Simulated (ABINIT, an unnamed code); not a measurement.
# A GW chain in ABINIT: CdCl2 (P-4m2), part 2 of 3

How does a plane-wave GW calculation on CdCl2 (P-4m2) run from the first input to the gap?

ABINIT 10.8.3; LDA and many-body steps on it, plane waves. Known limits of the many-body steps: not at the basis limit; d shell near the gap, gap tends to lie low; no spin-orbit coupling; coarse k mesh.

So far. Step 2 (Ground state): The gap is direct, at Γ.

**3. Bands along the symmetry lines**

Level of this step: DFT, LDA, plane waves, norm-conserving pseudopotentials (ABINIT).

The cheap functional maps the bands first; the places of the edges decide which points the dearer methods must see.

Contents of run.abi:

```
acell 3*1.0 Angstrom
rprim 
  4.077075690000 0.000000000000 0.000000000000
  0.000000000000 4.077075690000 0.000000000000
  0.000000000000 0.000000000000 5.346555530000
ntypat 2
znucl 48 17
natom 3
typat 1 2 2
xred 
  0.500000000000 0.500000000000 0.500000000000
  0.000000000000 0.500000000000 0.231148640000
  0.500000000000 0.000000000000 0.768851360000
pp_dirpath "pseudos"
pseudos "Cd.upf, Cl.upf"
ecut 47
iscf -2
irdden 1
kptopt 0
nkpt 75
kpt 
  0.00000000 0.00000000 0.00000000
  0.00000000 0.06250000 0.00000000
  0.00000000 0.12500000 0.00000000
  0.00000000 0.18750000 0.00000000
  0.00000000 0.25000000 0.00000000
  0.00000000 0.31250000 0.00000000
  0.00000000 0.37500000 0.00000000
  0.00000000 0.43750000 0.00000000
  0.00000000 0.50000000 0.00000000
  0.06250000 0.50000000 0.00000000
  0.12500000 0.50000000 0.00000000
  0.18750000 0.50000000 0.00000000
  0.25000000 0.50000000 0.00000000
  0.31250000 0.50000000 0.00000000
  0.37500000 0.50000000 0.00000000
  0.43750000 0.50000000 0.00000000
  0.50000000 0.50000000 0.00000000
  0.43750000 0.43750000 0.00000000
  0.37500000 0.37500000 0.00000000
  0.31250000 0.31250000 0.00000000
  0.25000000 0.25000000 0.00000000
  0.18750000 0.18750000 0.00000000
  0.12500000 0.12500000 0.00000000
  0.06250000 0.06250000 0.00000000
  0.00000000 0.00000000 0.00000000
  0.00000000 0.00000000 0.06250000
  0.00000000 0.00000000 0.12500000
  0.00000000 0.00000000 0.18750000
  0.00000000 0.00000000 0.25000000
  0.00000000 0.00000000 0.31250000
  0.00000000 0.00000000 0.37500000
  0.00000000 0.00000000 0.43750000
  0.00000000 0.00000000 0.50000000
  0.00000000 0.06250000 0.50000000
  0.00000000 0.12500000 0.50000000
  0.00000000 0.18750000 0.50000000
  0.00000000 0.25000000 0.50000000
  0.00000000 0.31250000 0.50000000
  0.00000000 0.37500000 0.50000000
  0.00000000 0.43750000 0.50000000
  0.00000000 0.50000000 0.50000000
  0.06250000 0.50000000 0.50000000
  0.12500000 0.50000000 0.50000000
  0.18750000 0.50000000 0.50000000
  0.25000000 0.50000000 0.50000000
  0.31250000 0.50000000 0.50000000
  0.37500000 0.50000000 0.50000000
  0.43750000 0.50000000 0.50000000
  0.50000000 0.50000000 0.50000000
  0.43750000 0.43750000 0.50000000
  0.37500000 0.37500000 0.50000000
  0.31250000 0.31250000 0.50000000
  0.25000000 0.25000000 0.50000000
  0.18750000 0.18750000 0.50000000
  0.12500000 0.12500000 0.50000000
  0.06250000 0.06250000 0.50000000
  0.00000000 0.00000000 0.50000000
  0.00000000 0.50000000 0.00000000
  0.00000000 0.50000000 0.06250000
  0.00000000 0.50000000 0.12500000
  0.00000000 0.50000000 0.18750000
  0.00000000 0.50000000 0.25000000
  0.00000000 0.50000000 0.31250000
  0.00000000 0.50000000 0.37500000
  0.00000000 0.50000000 0.43750000
  0.00000000 0.50000000 0.50000000
  0.50000000 0.50000000 0.00000000
  0.50000000 0.50000000 0.06250000
  0.50000000 0.50000000 0.12500000
  0.50000000 0.50000000 0.18750000
  0.50000000 0.50000000 0.25000000
  0.50000000 0.50000000 0.31250000
  0.50000000 0.50000000 0.37500000
  0.50000000 0.50000000 0.43750000
  0.50000000 0.50000000 0.50000000
istwfk *1
nband 24
nbdbuf 2
tolwfr 1e-08
nstep 40
prtwf 0
prtvol 0
indata_prefix "in"
outdata_prefix "out"
tmpdata_prefix "tmp"
```

The run is started by

```sh
$ OMP_NUM_THREADS=1 mpirun -n 4 abinit run.abi > log
```

Numbers of over 12 decimals in the logs are rounded to 6 here.

Output:

```text
.Version 10.8.3 of ABINIT. v10.8.2 released Aug 2026.

 Symmetries : space group P-4 m 2 (#115); Bravais tP (primitive tetrag.)
[... echo of the input left out ...]
== DATASET  1 ==================================================================
-   mpi_nproc: 4, omp_nthreads: 1 (-1 if OMP is not activated)

--- !DatasetInfo
iteration_state: {dtset: 1, }
dimensions: {natom: 3, nkpt: 75, mband: 24, nsppol: 1, nspinor: 1, nspden: 1, mpw: 9276, }
cutoff_energies: {ecut:  47.0, pawecutdg:  -1.0, }
electrons: {nelect:   3.40000000E+01, charge:   0.00000000E+00, occopt:   1.00000000E+00, tsmear:   1.00000000E-02, }

 Real(R)+Recip(G) space primitive vectors, cartesian coordinates (Bohr,Bohr^-1):
 R(1)=  7.7045564  0.0000000  0.0000000  G(1)=  0.1297933  0.0000000  0.0000000
 R(2)=  0.0000000  7.7045564  0.0000000  G(2)=  0.0000000  0.1297933  0.0000000
 R(3)=  0.0000000  0.0000000 10.1035257  G(3)=  0.0000000  0.0000000  0.0989754
 Unit cell volume ucvol=  5.9974720E+02 bohr^3
 Angles (23,13,12)=  9.00000000E+01  9.00000000E+01  9.00000000E+01 degrees

 getcut: wavevector=  0.0000  0.0000  0.0000  ngfft=  48  48  64
         ecut(hartree)=     47.000   => boxcut(ratio)=   2.01874

--- Pseudopotential description ------------------------------------------------
- Cd Generated using ONCVPSP code by D. R. Hamann
- 48.00000  20.00000  180309                  znucl, zion, pspdat
12 -1012 2 -1 1336                            pspcod,pspxc,lmax,lloc,mmax
     nproj     2     2     2
  pspatm : epsatm=   23.37058476
         --- l  ekb(1:nproj) -->
             0   94.865817    3.943170
             1    8.821348    1.309255
             2    2.251838   -0.763126
 pspatm: atomic psp has been read  and splines computed

- Cl Generated using ONCVPSP code by D. R. Hamann
- 17.00000   7.00000  180309                  znucl, zion, pspdat
12 -1012 2 -1 1016                            pspcod,pspxc,lmax,lloc,mmax
     nproj     2     2     2
  pspatm : epsatm=    8.88507506
         --- l  ekb(1:nproj) -->
[...]
pspatm: atomic psp has been read  and splines computed

--------------------------------------------------------------------------------

================================================================================
 prteigrs : about to open file out_EIG
 Non-SCF case, kpt    1 (  0.00000  0.00000  0.00000), residuals and eigenvalues=
  1.58E-09  1.78E-09  2.07E-09  8.46E-09  7.15E-09  9.54E-09  6.23E-09  9.05E-09
  9.03E-09  3.45E-09  2.26E-09  4.25E-09  3.99E-09  8.59E-09  1.81E-09  1.37E-09
  9.02E-09  7.83E-09  4.01E-09  4.85E-09  5.70E-09  4.00E-09  3.22E-08  1.80E-07
 -3.6780E+00 -2.2514E+00 -2.2505E+00 -2.2505E+00 -4.9035E-01 -4.7495E-01
 -2.4296E-01 -2.4296E-01 -2.3437E-01 -2.3127E-01 -2.2602E-01 -9.1284E-02
 -4.8824E-02 -4.8824E-02 -2.9712E-03  5.0863E-04  5.0863E-04  1.0011E-01
[...]
Non-SCF case, kpt    2 (  0.00000  0.06250  0.00000), residuals and eigenvalues=
[...]
Non-SCF case, kpt    3 (  0.00000  0.12500  0.00000), residuals and eigenvalues=
[...]
Non-SCF case, kpt   74 (  0.50000  0.50000  0.43750), residuals and eigenvalues=
[...]
Non-SCF case, kpt   75 (  0.50000  0.50000  0.50000), residuals and eigenvalues=
[...]
-8.0516E-02 -5.2180E-02 -5.2180E-02 -4.0798E-02 -2.5471E-02  2.1790E-01
  2.7062E-01  2.7062E-01  3.6080E-01  3.7373E-01  4.0874E-01  4.0929E-01

--- !ResultsGS
iteration_state: {dtset: 1, }
comment   : Summary of ground state results
lattice_vectors:
- [  7.7045564,   0.0000000,   0.0000000, ]
- [  0.0000000,   7.7045564,   0.0000000, ]
- [  0.0000000,   0.0000000,  10.1035257, ]
lattice_lengths: [   7.70456,    7.70456,   10.10353, ]
lattice_angles: [ 90.000,  90.000,  90.000, ] # degrees, (23, 13, 12)
lattice_volume:   5.9974720E+02
convergence: {deltae:  0.000E+00, res2:  0.000E+00, residm:  9.997E-09, diffor:  0.000E+00, }
etotal    :  -2.08188548E+02
entropy   :   0.00000000E+00
fermie    :   5.08637624E-04
cartesian_stress_tensor: null
pressure_GPa: null
xred      :
- [  5.0000E-01,   5.0000E-01,   5.0000E-01, Cd]
- [  0.0000E+00,   5.0000E-01,   2.3115E-01, Cl]
- [  5.0000E-01,   0.0000E+00,   7.6885E-01, Cl]
cartesian_forces: null
force_length_stats: {min: null, max: null, mean: null, }

 Integrated electronic density in atomic spheres:
 ------------------------------------------------
 Atom  Sphere_radius  Integrated_density
[...]
================================================================================

 ----iterations are completed or convergence reached----

 Mean square residual over all n,k,spin=   54.465E-10; max=  99.970E-10
 reduced coordinates (array xred) for    3 atoms
[...]
0.000000000000      0.500000000000      0.231148640000
       0.500000000000      0.000000000000      0.768851360000

 cartesian coordinates (angstrom) at end:
    1      2.038538     2.038538     2.673278
    2      0.000000     2.038538     1.235849
    3      2.038538     0.000000     4.110706
 length scales=  1.889726125908  1.889726125908  1.889726125908 bohr
              =  1.000000000000  1.000000000000  1.000000000000 angstroms
 prteigrs : about to open file out_EIG
 Eigenvalues (hartree) for nkpt=  75  k points:
 kpt#   1, nband= 24, wtk=  1.00000, kpt=  0.0000  0.0000  0.0000 (reduced coord)
[...]
kpt#   2, nband= 24, wtk=  1.00000, kpt=  0.0000  0.0625  0.0000 (reduced coord)
[...]
kpt#   3, nband= 24, wtk=  1.00000, kpt=  0.0000  0.1250  0.0000 (reduced coord)
[...]
kpt#  74, nband= 24, wtk=  1.00000, kpt=  0.5000  0.5000  0.4375 (reduced coord)
[...]
kpt#  75, nband= 24, wtk=  1.00000, kpt=  0.5000  0.5000  0.5000 (reduced coord)
[...]
-0.22859   -0.22348   -0.22348   -0.12503   -0.08052   -0.05218   -0.05218   -0.04080
  -0.02547    0.21790    0.27062    0.27062    0.36080    0.37373    0.40874    0.40929

== END DATASET(S) ==============================================================
================================================================================

 -outvars: echo values of variables after computation  --------
            nband          24
             nkpt          75
          spgroup         115
 [... the other variables as echoed above ...]

 Calculation completed.
```

This step gave:

```
gap                        : 2.710 eV
k of the valence top       : 0, 0, 0
k of the conduction bottom : 0, 0, 0
least direct gap           : 2.710 eV
```

The gap is 2.710 eV, as in the run before at this level.

The electronic bands at the labelled points (eV, zero at the top of the highest filled band):

```tsv
point	band 14	band 15	band 16	band 17	band 18	band 19	band 20	band 21
Γ	-1.34	-0.09	0.00	0.00	2.71	5.74	7.95	9.34
halfway	-1.15	-0.68	-0.43	-0.08	3.77	6.62	7.73	9.45
X	-1.07	-1.07	-0.90	-0.22	4.74	7.14	7.69	9.43
halfway	-1.37	-1.11	-1.09	-0.41	5.19	6.56	7.05	9.00
M	-1.30	-1.20	-1.20	-0.45	5.42	5.99	5.99	9.16
halfway	-1.53	-0.87	-0.64	-0.33	4.52	7.14	7.27	8.94
Γ	-1.34	-0.09	0.00	0.00	2.71	5.74	7.95	9.34
halfway	-1.22	-0.49	-0.14	-0.14	3.39	5.80	8.25	9.41
Z	-1.04	-0.85	-0.33	-0.33	4.19	5.62	8.94	9.37
halfway	-0.94	-0.53	-0.31	-0.28	4.23	6.64	7.95	9.02
R	-0.84	-0.42	-0.27	-0.22	4.03	7.10	8.27	8.58
halfway	-1.79	-0.80	-0.67	-0.40	5.13	7.49	7.70	9.14
A	-1.43	-1.43	-1.12	-0.71	5.92	7.35	7.35	9.80
halfway	-1.29	-1.05	-0.38	-0.22	4.87	7.57	7.84	8.06
Z	-1.04	-0.85	-0.33	-0.33	4.19	5.62	8.94	9.37
jump to X	-1.07	-1.07	-0.90	-0.22	4.74	7.14	7.69	9.43
halfway	-0.87	-0.73	-0.56	-0.22	4.37	7.15	7.96	8.94
R	-0.84	-0.42	-0.27	-0.22	4.03	7.10	8.27	8.58
jump to M	-1.30	-1.20	-1.20	-0.45	5.42	5.99	5.99	9.16
halfway	-1.32	-1.32	-1.23	-0.56	5.67	6.57	6.57	9.43
A	-1.43	-1.43	-1.12	-0.71	5.92	7.35	7.35	9.80
```

**4. Empty states on the mesh, 2×2×2 mesh, 177 bands**

The sums over transitions need many empty states on a uniform mesh; this step solves for them.

Contents of run.abi:

```
acell 3*1.0 Angstrom
rprim 
  4.077075690000 0.000000000000 0.000000000000
  0.000000000000 4.077075690000 0.000000000000
  0.000000000000 0.000000000000 5.346555530000
ntypat 2
znucl 48 17
natom 3
typat 1 2 2
xred 
  0.500000000000 0.500000000000 0.500000000000
  0.000000000000 0.500000000000 0.231148640000
  0.500000000000 0.000000000000 0.768851360000
pp_dirpath "pseudos"
pseudos "Cd.upf, Cl.upf"
ecut 47
ngkpt 2 2 2
nshiftk 1
shiftk 0 0 0
kptopt 1
chksymbreak 0
iscf -2
irdden 1
istwfk *1
nband 177
nbdbuf 16
tolwfr 1e-09
nstep 60
prtvol 0
indata_prefix "in"
outdata_prefix "out"
tmpdata_prefix "tmp"
```

Output:

```text
.Version 10.8.3 of ABINIT. v10.8.2 released Aug 2026.

 Symmetries : space group P-4 m 2 (#115); Bravais tP (primitive tetrag.)
[... echo of the input left out ...]
== DATASET  1 ==================================================================
-   mpi_nproc: 4, omp_nthreads: 1 (-1 if OMP is not activated)

--- !DatasetInfo
iteration_state: {dtset: 1, }
dimensions: {natom: 3, nkpt: 6, mband: 177, nsppol: 1, nspinor: 1, nspden: 1, mpw: 9248, }
cutoff_energies: {ecut:  47.0, pawecutdg:  -1.0, }
electrons: {nelect:   3.40000000E+01, charge:   0.00000000E+00, occopt:   1.00000000E+00, tsmear:   1.00000000E-02, }

 Real(R)+Recip(G) space primitive vectors, cartesian coordinates (Bohr,Bohr^-1):
 R(1)=  7.7045564  0.0000000  0.0000000  G(1)=  0.1297933  0.0000000  0.0000000
 R(2)=  0.0000000  7.7045564  0.0000000  G(2)=  0.0000000  0.1297933  0.0000000
 R(3)=  0.0000000  0.0000000 10.1035257  G(3)=  0.0000000  0.0000000  0.0989754
 Unit cell volume ucvol=  5.9974720E+02 bohr^3
 Angles (23,13,12)=  9.00000000E+01  9.00000000E+01  9.00000000E+01 degrees

 getcut: wavevector=  0.0000  0.0000  0.0000  ngfft=  48  48  64
         ecut(hartree)=     47.000   => boxcut(ratio)=   2.01874

--- Pseudopotential description ------------------------------------------------
- Cd Generated using ONCVPSP code by D. R. Hamann
- 48.00000  20.00000  180309                  znucl, zion, pspdat
12 -1012 2 -1 1336                            pspcod,pspxc,lmax,lloc,mmax
     nproj     2     2     2
  pspatm : epsatm=   23.37058476
         --- l  ekb(1:nproj) -->
             0   94.865817    3.943170
             1    8.821348    1.309255
             2    2.251838   -0.763126
 pspatm: atomic psp has been read  and splines computed

- Cl Generated using ONCVPSP code by D. R. Hamann
- 17.00000   7.00000  180309                  znucl, zion, pspdat
12 -1012 2 -1 1016                            pspcod,pspxc,lmax,lloc,mmax
     nproj     2     2     2
  pspatm : epsatm=    8.88507506
         --- l  ekb(1:nproj) -->
[...]
pspatm: atomic psp has been read  and splines computed

--------------------------------------------------------------------------------

================================================================================
 prteigrs : about to open file out_EIG
 Non-SCF case, kpt    1 (  0.00000  0.00000  0.00000), residuals and eigenvalues=
  7.56E-10  7.98E-10  5.23E-10  9.12E-10  6.35E-10  8.23E-10  1.01E-10  1.16E-10
  1.56E-10  8.95E-11  7.95E-10  7.94E-10  2.84E-10  8.35E-10  4.13E-10  2.68E-10
  8.67E-10  8.57E-10  2.15E-10  3.70E-10  2.42E-10  3.90E-10  8.03E-10  1.46E-10
[...]
6.90E-04
 -3.6780E+00 -2.2514E+00 -2.2505E+00 -2.2505E+00 -4.9035E-01 -4.7495E-01
 -2.4296E-01 -2.4296E-01 -2.3437E-01 -2.3127E-01 -2.2602E-01 -9.1284E-02
 -4.8824E-02 -4.8824E-02 -2.9712E-03  5.0863E-04  5.0863E-04  1.0011E-01
[...]
2.8402E+00  2.8619E+00  2.9106E+00  2.9383E+00  2.9383E+00  2.9576E+00
  2.9576E+00  3.0036E+00  3.0125E+00  3.0245E+00  3.0312E+00  3.0313E+00
[...]
prteigrs : prtvol=0 or 1, do not print more k-points.

--- !ResultsGS
iteration_state: {dtset: 1, }
comment   : Summary of ground state results
lattice_vectors:
- [  7.7045564,   0.0000000,   0.0000000, ]
- [  0.0000000,   7.7045564,   0.0000000, ]
- [  0.0000000,   0.0000000,  10.1035257, ]
lattice_lengths: [   7.70456,    7.70456,   10.10353, ]
lattice_angles: [ 90.000,  90.000,  90.000, ] # degrees, (23, 13, 12)
lattice_volume:   5.9974720E+02
convergence: {deltae:  0.000E+00, res2:  0.000E+00, residm:  9.963E-10, diffor:  0.000E+00, }
etotal    :  -2.08188548E+02
entropy   :   0.00000000E+00
fermie    :   5.08637624E-04
cartesian_stress_tensor: null
pressure_GPa: null
xred      :
- [  5.0000E-01,   5.0000E-01,   5.0000E-01, Cd]
- [  0.0000E+00,   5.0000E-01,   2.3115E-01, Cl]
- [  5.0000E-01,   0.0000E+00,   7.6885E-01, Cl]
cartesian_forces: null
force_length_stats: {min: null, max: null, mean: null, }

 Integrated electronic density in atomic spheres:
 ------------------------------------------------
 Atom  Sphere_radius  Integrated_density
[...]
================================================================================

 ----iterations are completed or convergence reached----

 Mean square residual over all n,k,spin=   45.075E-11; max=  99.627E-11
 reduced coordinates (array xred) for    3 atoms
[...]
0.000000000000      0.500000000000      0.231148640000
       0.500000000000      0.000000000000      0.768851360000

 cartesian coordinates (angstrom) at end:
    1      2.038538     2.038538     2.673278
    2      0.000000     2.038538     1.235849
    3      2.038538     0.000000     4.110706
 length scales=  1.889726125908  1.889726125908  1.889726125908 bohr
              =  1.000000000000  1.000000000000  1.000000000000 angstroms
 prteigrs : about to open file out_EIG
 Eigenvalues (hartree) for nkpt=   6  k points:
 kpt#   1, nband=177, wtk=  0.12500, kpt=  0.0000  0.0000  0.0000 (reduced coord)
[...]
2.83637    2.84021    2.84021    2.86190    2.91063    2.93832    2.93832    2.95758
   2.95758    3.00363    3.01250    3.02454    3.03115    3.03128    3.03221    3.08254
   3.11310
 prteigrs : prtvol=0 or 1, do not print more k-points.

== END DATASET(S) ==============================================================
================================================================================

 -outvars: echo values of variables after computation  --------
            nband         177
             nkpt           6
          spgroup         115
 [... the other variables as echoed above ...]

 Calculation completed.
```

This step gave:

```
gap                                                           : 2.710 eV
k of the valence top                                          : 0, 0, 0
k of the conduction bottom                                    : 0, 0, 0
least direct gap                                              : 2.710 eV
k points computed                                             : 6
lowest point of the top converged band, above the valence top : 74.8027 eV
```

On this mesh the gap is 2.710 eV.

**5. Screening, 2×2×2 mesh, 161 bands, screening to 176.9 eV**

The RPA dielectric matrix is built and inverted for each q.

This step: RPA screening on LDA, plane waves, norm-conserving pseudopotentials.

run.abi, as its differences from that of step 4:

```diff
@@ -21,10 +21,11 @@
 chksymbreak 0
-iscf -2
-irdden 1
 istwfk *1
-nband 177
-nbdbuf 16
-tolwfr 1e-09
-nstep 60
-prtvol 0
+occopt 1
+irdwfk 1
+optdriver 3
+nband 161
+ecuteps 6.5
+inclvkb 2
+awtr 1
+symchi 1
 indata_prefix "in"
```

Output:

```text
.Version 10.8.3 of ABINIT. v10.8.2 released Aug 2026.

 Symmetries : space group P-4 m 2 (#115); Bravais tP (primitive tetrag.)
[... echo of the input left out ...]
== DATASET  1 ==================================================================
-   mpi_nproc: 4, omp_nthreads: 1 (-1 if OMP is not activated)

--- !DatasetInfo
iteration_state: {dtset: 1, }
dimensions: {natom: 3, nkpt: 6, mband: 161, nsppol: 1, nspinor: 1, nspden: 1, mpw: 9248, }
cutoff_energies: {ecut:  47.0, pawecutdg:  -1.0, }
electrons: {nelect:   3.40000000E+01, charge:   0.00000000E+00, occopt:   1.00000000E+00, tsmear:   1.00000000E-02, }

 SCREENING: Calculation of the susceptibility and dielectric matrices

 Based on a program developped by R.W. Godby, V. Olevano, G. Onida, and L. Reining.
 Incorporated in ABINIT by V. Olevano, G.-M. Rignanese, and M. Torrent.
.Using double precision arithmetic ; gwpc =  8

[... cell and pseudopotentials left out ...]
--------------------------------------------------------------------------------

 ==== K-mesh for the wavefunctions ====
 Number of points in the irreducible wedge :     6
[... list of points left out ...]
 Together with  8 symmetry operations and time-reversal symmetry
 yields     8 points in the full Brillouin Zone.

 ==== Q-mesh for the screening function ====
 Number of points in the irreducible wedge :     6
[... list of points left out ...]
 Together with  8 symmetry operations and time-reversal symmetry
 yields     8 points in the full Brillouin Zone.

 setmesh: FFT mesh size selected  =    36x   36x   45
          total number of points  =        58320

 vcoul_init : cutoff-mode = AUXILIARY_FUNCTION
 q-points for optical limit:   1
     1)      0.000010    0.000020    0.000030

- screening: taking advantage of time-reversal symmetry
- Maximum band index for partially occupied states nbvw = 17
- Remaining bands to be divided among processors   nbcw = 144
- Number of bands treated by each node ~36

 Number of electrons calculated from density =   34.0000; Expected =   34.0000
 average of density, n =  0.056691
 r_s =    1.6149
 omega_plasma =   22.9674 [eV]

 calculating chi0 at frequencies [eV] :
  1    0.000000E+00    0.000000E+00
  2    0.000000E+00    2.296735E+01

--------------------------------------------------------------------------------
  q-point number  1        q = ( 0.000000, 0.000000, 0.000000) [r.l.u.]
--------------------------------------------------------------------------------
[... chi0 elements left out ...]
 For q-point:  0.000010 0.000020 0.000030
  dielectric constant =   3.9826
  dielectric constant without local fields =   4.6788

  Average fulfillment of the sum rule on Im[epsilon] for q-point    1 :     65.19  [%]
[... wings left out ...]
  q-point number  2        q = ( 0.500000, 0.000000, 0.000000) [r.l.u.]
--------------------------------------------------------------------------------
[... chi0 elements left out ...]
  Average fulfillment of the sum rule on Im[epsilon] for q-point    2 :     70.00  [%]

 [... 4 further q-points ...]
```

Numbers from this step:

| Property | Result |
| --- | --- |
| ε∞ with local fields, on this mesh, along the program's q direction | 3.983 |
| the same without local fields | 4.679 |
| plasma frequency | 22.97 eV |
| plane waves in the screening matrix | 503 |

Local fields lower ε∞ by 15 %. On a Γ-centred mesh this coarse the value itself is usually too large, while a short band sum pulls it down.

(Part 2 of 3 ends here.)

[Paths, hosts, dates, memory and timing lines, banners, echoed tables and standing remarks are left out of the program output.]

[Logs are printed without paths, hosts, clocks, repeated set-up lines and the standing remarks that a program may print on its own settings, such as how far it seeks lower states.]

[Runs of the session that timed out or met a known fault of the program may be left out.]

[Hosts, paths, dates, database ids (printed as entryN), source tags and the programs' standing remarks are cut or masked in the printed files.]

[G0W0 gaps are taken among the corrected bands and points alone; a level outside them can change the order at an edge.]

[Where the unnamed code stands beside ABINIT at settings called matched, ABINIT's density can come from a denser mesh and the files from another edition; pairs whose starting gaps differed by over 0.03 eV were left out, so agreement reads better than it is.]
